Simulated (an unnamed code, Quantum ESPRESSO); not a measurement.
## Li2O (Fm-3m): third-order response

Which lines does Li2O (Fm-3m) show in Raman and infrared spectra?

Calculated with Quantum ESPRESSO 8.0 development, patched; DFT LDA, scalar-relativistic, plane waves, PseudoDojo norm-conserving pseudopotentials.

Experimental background.

For Li2O, antifluorite (reference compound, spectrum in the supplementary information), “Metastable Cation-Disordered Niobium Tungsten Oxides as Li-ion Battery Anode Materials” (2023, arxiv:2306.08735) gives, by Raman spectroscopy: Raman mode (T2g) about 520 cm⁻¹ [reference compound quoted in passing for comparison; spectrum shown only in the …].

This is a report of a sequence of runs, with most program output left out.

## Step 1: Set-up

It takes space group Fm-3m (No. 225, cubic). The conventional cell has a = 4.610 Å, b = 4.610 Å, c = 4.610 Å, α = 90.00°, β = 90.00°, γ = 90.00°. Nearest to Li lie 4 O at 2.00 Å. O has 8 Li at 2.00 Å nearest. Farther neighbours and most contacts between anions are not listed.

## Step 2: A first look

Before anything dear is run, a loose run with smearing shows whether this is a metal and how far the cell is from rest.

File probe.in:

```
&control
   calculation = 'scf'
   prefix = 'x'
   outdir = './tmp'
   pseudo_dir = './pseudo'
   tprnfor = .true.
   tstress = .true.
   verbosity = 'high'
/
&system
   ibrav = 0
   nat = 3
   ntyp = 2
   ecutwfc = 84.0
   occupations = 'smearing'
   smearing = 'gaussian'
   degauss = 0.01
/
&electrons
   conv_thr = 1.0d-07
   mixing_beta = 0.7
   electron_maxstep = 100
/
ATOMIC_SPECIES
 Li      6.9400  Li.upf
 O      15.9990  O.upf
CELL_PARAMETERS angstrom
    -2.305000000    0.000000000    2.305000000
     0.000000000    2.305000000    2.305000000
    -2.305000000    2.305000000    0.000000000
ATOMIC_POSITIONS crystal
 Li     0.750000000   0.750000000   0.750000000
 Li     0.250000000   0.250000000   0.250000000
 O      0.000000000   0.000000000   0.000000000
K_POINTS automatic
 6 6 6 0 0 0
```

The run is started by

```sh
$ OMP_NUM_THREADS=1 mpirun -n 2 pw.x -nk 2 -in probe.in > probe.out
```

Numbers from this step:

```
volume per atom   : 8.164 Å³
pressure          : -6.388 GPa
gap on the k-mesh : 4.840 eV
```

A gap of 4.8 eV opens on this mesh, so the crystal is taken as an insulator; the start stands at -6.4 GPa.

## Step 3: Relaxation

The relaxation runs at a cutoff a fifth above that of the response, since stress converges more slowly with the basis than frequencies do. Forces and stress are brought to rest with tight thresholds.

File relax.in:

```
&control
   calculation = 'vc-relax'
   prefix = 'x'
   outdir = './tmp'
   pseudo_dir = './pseudo'
   tprnfor = .true.
   tstress = .true.
   forc_conv_thr = 2.0d-05
   etot_conv_thr = 1.0d-07
   nstep = 40
/
&system
   ibrav = 0
   nat = 3
   ntyp = 2
   ecutwfc = 101
   occupations = 'fixed'
   nbnd = 8
/
&electrons
   conv_thr = 1.0d-11
   mixing_beta = 0.7
   electron_maxstep = 100
/
&ions
/
&cell
   press_conv_thr = 0.2
/
ATOMIC_SPECIES
 Li      6.9400  Li.upf
 O      15.9990  O.upf
CELL_PARAMETERS angstrom
    -2.305000000    0.000000000    2.305000000
     0.000000000    2.305000000    2.305000000
    -2.305000000    2.305000000    0.000000000
ATOMIC_POSITIONS crystal
 Li     0.750000000   0.750000000   0.750000000
 Li     0.250000000   0.250000000   0.250000000
 O      0.000000000   0.000000000   0.000000000
K_POINTS automatic
 8 8 8 0 0 0
```

The run is started by

```sh
$ OMP_NUM_THREADS=1 mpirun -n 2 pw.x -nk 2 -in relax.in > relax.out
```

Step by step:

```csv
step,energy less that of the first step (eV),largest force (eV/Å),pressure (GPa),volume (Å³)
1,0.0000,0.0000,-6.33,24.49
2,-0.0253,0.0000,-3.95,23.71
3,-0.0389,0.0000,0.33,22.57
4,-0.0389,0.0000,-0.02,22.65
5,-0.0389,0.0000,0.00,22.65
6,-0.0389,0.0000,0.00,22.65
```

| conventional cell, symmetrised | before | after | change |
| --- | --- | --- | --- |
| a (Å) | 4.610 | 4.491 | -2.6 % |
| b (Å) | 4.610 | 4.491 | -2.6 % |
| c (Å) | 4.610 | 4.491 | -2.6 % |
| volume (Å³/atom) | 8.16 | 7.55 | -7.5 % |

The relaxed structure:

```cif
data_structure
_symmetry_space_group_name_H-M 'P 1'
_symmetry_Int_Tables_number 1
_cell_length_a 3.1757
_cell_length_b 3.1757
_cell_length_c 3.1757
_cell_angle_alpha 60.000
_cell_angle_beta 60.000
_cell_angle_gamma 60.000
_cell_volume 22.65
loop_
_atom_site_label
_atom_site_type_symbol
_atom_site_fract_x
_atom_site_fract_y
_atom_site_fract_z
_atom_site_occupancy
Li1 Li 0.75000 0.75000 0.75000 1
Li2 Li 0.25000 0.25000 0.25000 1
O3 O 0.00000 0.00000 0.00000 1
```

The last row of the table of steps is pw.x's closing run on a basis chosen anew for the final cell, so its energy can jump.

Read from the output:

- volume per atom: 7.549 Å³
- pressure: -0.001 GPa
- gap on the k-mesh: 4.984 eV

The volume changes by -7.5 % from the cell with which this run began.

## Step 4: Ground state

The response is built on this ground state, so it is converged far tighter than an energy would need. With a gap, occupations are fixed, which also allows the response to an electric field.

File scf.in:

```
&control
   calculation = 'scf'
   prefix = 'x'
   outdir = './tmp'
   pseudo_dir = './pseudo'
   tprnfor = .true.
   tstress = .true.
/
&system
   ibrav = 0
   nat = 3
   ntyp = 2
   ecutwfc = 84.0
   occupations = 'fixed'
   nbnd = 8
/
&electrons
   conv_thr = 1.0d-12
   mixing_beta = 0.7
   electron_maxstep = 100
/
ATOMIC_SPECIES
 Li      6.9400  Li.upf
 O      15.9990  O.upf
CELL_PARAMETERS angstrom
    -2.245547871    0.000000000    2.245547871
     0.000000000    2.245547871    2.245547871
    -2.245547871    2.245547871    0.000000000
ATOMIC_POSITIONS crystal
 Li     0.750000000   0.750000000   0.750000000
 Li     0.250000000   0.250000000   0.250000000
 O      0.000000000   0.000000000   0.000000000
K_POINTS automatic
 8 8 8 0 0 0
```

The run is started by

```sh
$ OMP_NUM_THREADS=1 mpirun -n 2 pw.x -nk 2 -in scf.in > scf.out
```

Read from the output:

```
pressure : -0.032 GPa
```

The cell stands at -0.032 GPa, close enough for phonons.

## Step 5: Linear response at Γ

At q = 0 one unit cell holds all displacements; symmetry groups them into irreducible representations that are solved one by one. The response to a field gives ε∞ and the Born charges, which polar modes need. Third-order response adds the Raman tensors.

File ph.in:

```
phonons
&inputph
   prefix = 'x'
   outdir = './tmp'
   fildyn = 'g.dyn'
   tr2_ph = 1.0d-18
   epsil = .true.
   lraman = .true.
   elop = .true.
/
0.000000000000 0.000000000000 0.000000000000
```

The run is started by

```sh
$ OMP_NUM_THREADS=1 mpirun -n 2 ph.x -nk 2 -in ph.in > ph.out
```

Read from the output:

| Property | Result |
| --- | --- |
| miss of the charge sum rule | 1.00e-4 e |
| largest acoustic frequency at the zone centre before the sum rule | 1.77 cm⁻¹ |
| highest optical zone-centre mode (no LO-TO term) | 562.8 cm⁻¹ |
| lowest optical zone-centre mode | 481.0 cm⁻¹ |
| mean high-frequency dielectric constant | 2.898 |
| largest Born charge in size (third of the trace) | 1.778 e |

Born charge (rows field, columns displacement), before the sum rule (e), principal values of the symmetric part by kind of site:

```
atom  atoms with these values    low  middle   high   mean
 Li1                        2   0.89    0.89   0.89   0.89
  O3                        1  -1.78   -1.78  -1.78  -1.78
```

In full for O3:

```
-1.78  0.00  0.00
 0.00 -1.78  0.00
 0.00  0.00 -1.78
```

High-frequency dielectric tensor:

```
2.90 0.00 0.00
0.00 2.90 0.00
0.00 0.00 2.90
```

The acoustic modes at Γ come out as far as 1.8 cm⁻¹ from zero, where they should vanish, a small numerical error; the Born charges miss their sum rule by 1.0e-4 e, which is good.

## Step 6: Modes with the sum rule

A rigid shift of the crystal must cost nothing, but grids and finite bases break this; the acoustic sum rule is imposed before the matrix is diagonalised again. With Born charges the intensities follow, and the static dielectric tensor.

File dynmat.in:

```
&input
   fildyn = 'g.dyn'
   asr = 'simple'
   fileig = 'dynmat.eig'
   lperm = .true.
/
```

The run is started by

```sh
$ dynmat.x -in dynmat.in > dynmat.out
```

Read from the output:

- mean static dielectric constant: 6.892

Unit eigenvectors of the mass-weighted matrix after the sum rule; no LO-TO term. Modes at Γ, with each element's share of the kinetic energy:

| mode | frequency (cm⁻¹) | symmetry | Li % | O % |
| --- | --- | --- | --- | --- |
| 1 | 0.0 | acoustic | 46 | 54 |
| 2 | 0.0 | acoustic | 46 | 54 |
| 3 | 0.0 | acoustic | 46 | 54 |
| 4 | 481.0 | T1u | 54 | 46 |
| 5 | 481.0 | T1u | 54 | 46 |
| 6 | 481.0 | T1u | 54 | 46 |
| 7 | 562.8 | T2g | 100 | 0 |
| 8 | 562.8 | T2g | 100 | 0 |
| 9 | 562.8 | T2g | 100 | 0 |

Displacements in mode 5 (481.0 cm⁻¹), the largest set to 1:
```
Li1  0.00  0.00 -1.00
Li2  0.00  0.00 -1.00
O3   0.00  0.00  0.87
```

Displacements in mode 9 (562.8 cm⁻¹), the largest set to 1:
```
Li1  0.21  1.00  0.46
Li2 -0.21 -1.00 -0.46
O3   0.00  0.00  0.00
```

Degenerate modes summed, no LO-TO term. Lines of the infrared spectrum (strongest = 100):

```
position (cm⁻¹)  lines merged  label  IR intensity, relative
            481             3    T1u                     100
            563             3    T2g                     0.0
```

Degenerate modes summed. Raman lines, with heights relative to the strongest:

```csv
position (cm⁻¹),lines merged,label,"Raman activity, relative"
481,3,T1u,0.0
563,3,T2g,100
```

Static dielectric tensor (ions relaxed, fixed cell):

```
6.89 0.00 0.00
0.00 6.89 0.00
0.00 0.00 6.89
```

The rule moves no optical mode by more than 0.1 cm⁻¹.

## Step 7: Sum rules set otherwise: a sum rule for molecules or wires on a crystal

This rule also removes rotations, which suits wires and not a crystal; it is tried to see the harm.

File dynmat.in:

```
&input
   fildyn = 'g.dyn'
   asr = 'one-dim'
   fileig = 'dynmat.eig'
   lperm = .true.
/
```

The run is started by

```sh
$ dynmat.x -in dynmat.in > dynmat.out
```

The run ended normally, but on settings that are not sound.

The fault: a sum rule for molecules or wires on a crystal; 1 optical mode is projected out to zero frequency, as if it were a rotation.

For a crystal the rule has to be 'simple' or 'crystal'.

Zone-centre frequencies as printed; negative means imaginary. Modes:

```csv
mode,frequency (cm⁻¹)
1,0
2,0
3,0
4,0
5,481
6,481
7,481
8,562.8
9,562.8
```

## Step 8: Modes along a direction of q (1 0 0)

A longitudinal polar mode sets up a macroscopic field that stiffens it; the term hangs on the direction from which q goes to zero.

File dynmat.in:

```
&input
   fildyn = 'g.dyn'
   asr = 'simple'
   fileig = 'dynmat.eig'
   q(1) = 1.0
   q(2) = 0.0
   q(3) = 0.0
/
```

The run is started by

```sh
$ dynmat.x -in dynmat.in > dynmat.out
```

Read from the output:

```yaml
highest_mode_moved_by_the_lo_to_term: 741.8 cm⁻¹
```

Zone-centre frequencies as printed; negative means imaginary. Modes:

| mode | frequency (cm⁻¹) |
| --- | --- |
| 1 | 0 |
| 2 | 0 |
| 3 | 0 |
| 4 | 481 |
| 5 | 481 |
| 6 | 562.8 |
| 7 | 562.8 |
| 8 | 562.8 |
| 9 | 741.8 |

The field moves one mode, from 481 to 742 cm⁻¹; the others stay.

## Step 9: Cross-check with the unnamed code

A second program on the same cell, potentials, cutoff and meshes tests the implementation of the phonon response, not its convergence. Its field response is summed in its own way. Its k mesh is centred on Γ.

This step: DFT LDA, scalar-relativistic, plane waves, PseudoDojo norm-conserving pseudopotentials (unnamed code).

File input.yaml:

```yaml
crystal:
  lattice:
    - [-2.245547871, 0.0, 2.245547871]
    - [0.0, 2.245547871, 2.245547871]
    - [-2.245547871, 2.245547871, 0.0]
  atoms:
    - { symbol: Li, position: [0.75, 0.75, 0.75] }
    - { symbol: Li, position: [0.25, 0.25, 0.25] }
    - { symbol: O, position: [0.0, 0.0, 0.0] }
kpoints:
  mp_grid: { grid: [8, 8, 8] }
hamiltonian:
  xc: lda
  pseudopotentials: { kind: nc, accuracy: standard }
scf:
  occupations: { method: fixed }
output:
  eigenvalues: true
basis:
  ecutwfc: 1142.878
phonons:
  method: dfpt
  dielectric: true
  rigid_motions: translations
  raman: true
```

The run is started by

```sh
$ dft run input.yaml --threads 2 --pin off --max-ram 4096MiB --backend cpu --events-out ev --progress --plain --runs-dir out
```

Wall time 42 s (2 threads); peak memory 0.73 GiB; 82 s of CPU time.

Read from the output:

| Item | Value |
| --- | --- |
| sum-rule residual before enforcement | 3.12e-4 eV/Å² |
| miss of the charge sum rule | 4.18e-5 e |
| highest optical zone-centre mode (no LO-TO term) | 562.9 cm⁻¹ |
| mean static dielectric constant | 6.891 |

Transverse modes. Infrared lines, with heights relative to the strongest:

```csv
position (cm⁻¹),label,"IR intensity ((D/Å)²/amu), degenerate modes summed, relative"
481,T1u,100
563,T2g,0.0
```

Activity x (w_L - w)^4 (n + 1)/w, 532 nm, 300 K. Lines of the Raman spectrum (strongest = 100):

```csv
position (cm⁻¹),label,"Stokes intensity, strongest 100"
481,T1u,0.0
563,T2g,100
```

## Step 10: Side by side: QE PseudoDojo and the unnamed code, PseudoDojo

Worked out from the results:

```yaml
root_mean_square_difference: 0.03 cm⁻¹
largest_difference: 0.04 cm⁻¹
```

Frequencies side by side, by row:

| q (reciprocal lattice) | mode | QE PseudoDojo (cm⁻¹) | unnamed code, PseudoDojo (cm⁻¹) |
| --- | --- | --- | --- |
| 0 0 0 | 1 | 0 | 0 |
| 0 0 0 | 2 | 0 | 0 |
| 0 0 0 | 3 | 0 | 0 |
| 0 0 0 | 4 | 481 | 481 |
| 0 0 0 | 5 | 481 | 481 |
| 0 0 0 | 6 | 481 | 481 |
| 0 0 0 | 7 | 562.8 | 562.9 |
| 0 0 0 | 8 | 562.8 | 562.9 |
| 0 0 0 | 9 | 562.8 | 562.9 |

The two runs side by side. Further quantities:

| quantity | QE PseudoDojo | unnamed code, PseudoDojo |
| --- | --- | --- |
| mean ε∞ | 2.898 | 2.898 |
| largest Born charge in size (e; the first before, the second after the charge sum rule) | 1.778 | 1.778 |
| summed IR intensity ((D/Å)²/amu) | 29.44 | 29.44 |
| summed Raman activity (Å⁴/amu) | 4.48 | 4.49 |

At the zone centre the largest difference (acoustic modes at Γ apart) is 0.007 % of the highest mode.

## Step 11: Summary of results

```
space group after relaxation                                           : Fm-3m
volume per atom                                                        : 7.55 Å³
gap on the k-mesh                                                      : 4.98 eV
highest optical zone-centre mode (no LO-TO term)                       : 562.8 cm⁻¹
lowest optical zone-centre mode                                        : 481.0 cm⁻¹
highest mode moved by the LO-TO term                                   : 741.8 cm⁻¹
mean high-frequency dielectric constant                                : 2.90
largest Born charge in size (third of the trace)                       : 1.78 e
mean static dielectric constant                                        : 6.89
imaginary optical modes at the zone centre (no q mesh in this session) : none
largest difference from the unnamed code, PseudoDojo                             : 0.04 cm⁻¹
```

In words: The largest Raman activity of Li2O (Fm-3m) lies at 563 cm⁻¹ and the strongest infrared line at 481 cm⁻¹ (transverse modes). At the LDA level the optical modes of Li2O (Fm-3m) at the zone centre (no LO-TO term) run from 481 to 563 cm⁻¹. Along the directions run, the highest mode that the macroscopic field moves lies at 742 cm⁻¹. Lattice motion raises the mean dielectric constant from 2.898 to 6.892. The Born charge of Li is 0.8890 e against a formal charge of +1, somewhat under it. Of the 6 optical modes, 3 are infrared active alone and 3 are Raman active alone; inversion symmetry keeps the two sets apart. QE PseudoDojo and the unnamed code, PseudoDojo agree to 0.04 cm⁻¹ (0.007 % of the highest mode compared) on all solved modes but the acoustic ones at Γ, without the LO-TO term. These are harmonic frequencies at zero temperature: anharmonic shifts and linewidths and thermal expansion are left out. The build is a development version in which the Raman tensors of release 7.5 are mended; dynmat.x leaves out the electro-optic term of LO lines.

Computed beside measured:

```
              quantity  measured  LDA PseudoDojo norm-conserving, Quantum ESPRESSO  LDA PseudoDojo norm-conserving
Raman mode, T2g (cm⁻¹)       520                                      563 (+8.2 %)                    563 (+8.2 %)
```

Measured values from arxiv:2306.08735 (2023).

Verdict: The Raman mode is off by +8.2 % at LDA PseudoDojo norm-conserving, Quantum ESPRESSO: a clear miss. The grades are ours: good and fair within 3 and 7 % for the Raman mode. Zero-point motion and thermal expansion are not in the computed Raman mode.

[Host names and launcher messages were left out of these logs when they were recorded.]

[Logs are printed without paths, hosts, clocks, repeated set-up lines and the standing remarks that a program may print on its own settings, such as how far it seeks lower states.]

[Hosts, paths, dates, database ids (printed as entryN), source tags and the programs' standing remarks are cut or masked in the printed files.]
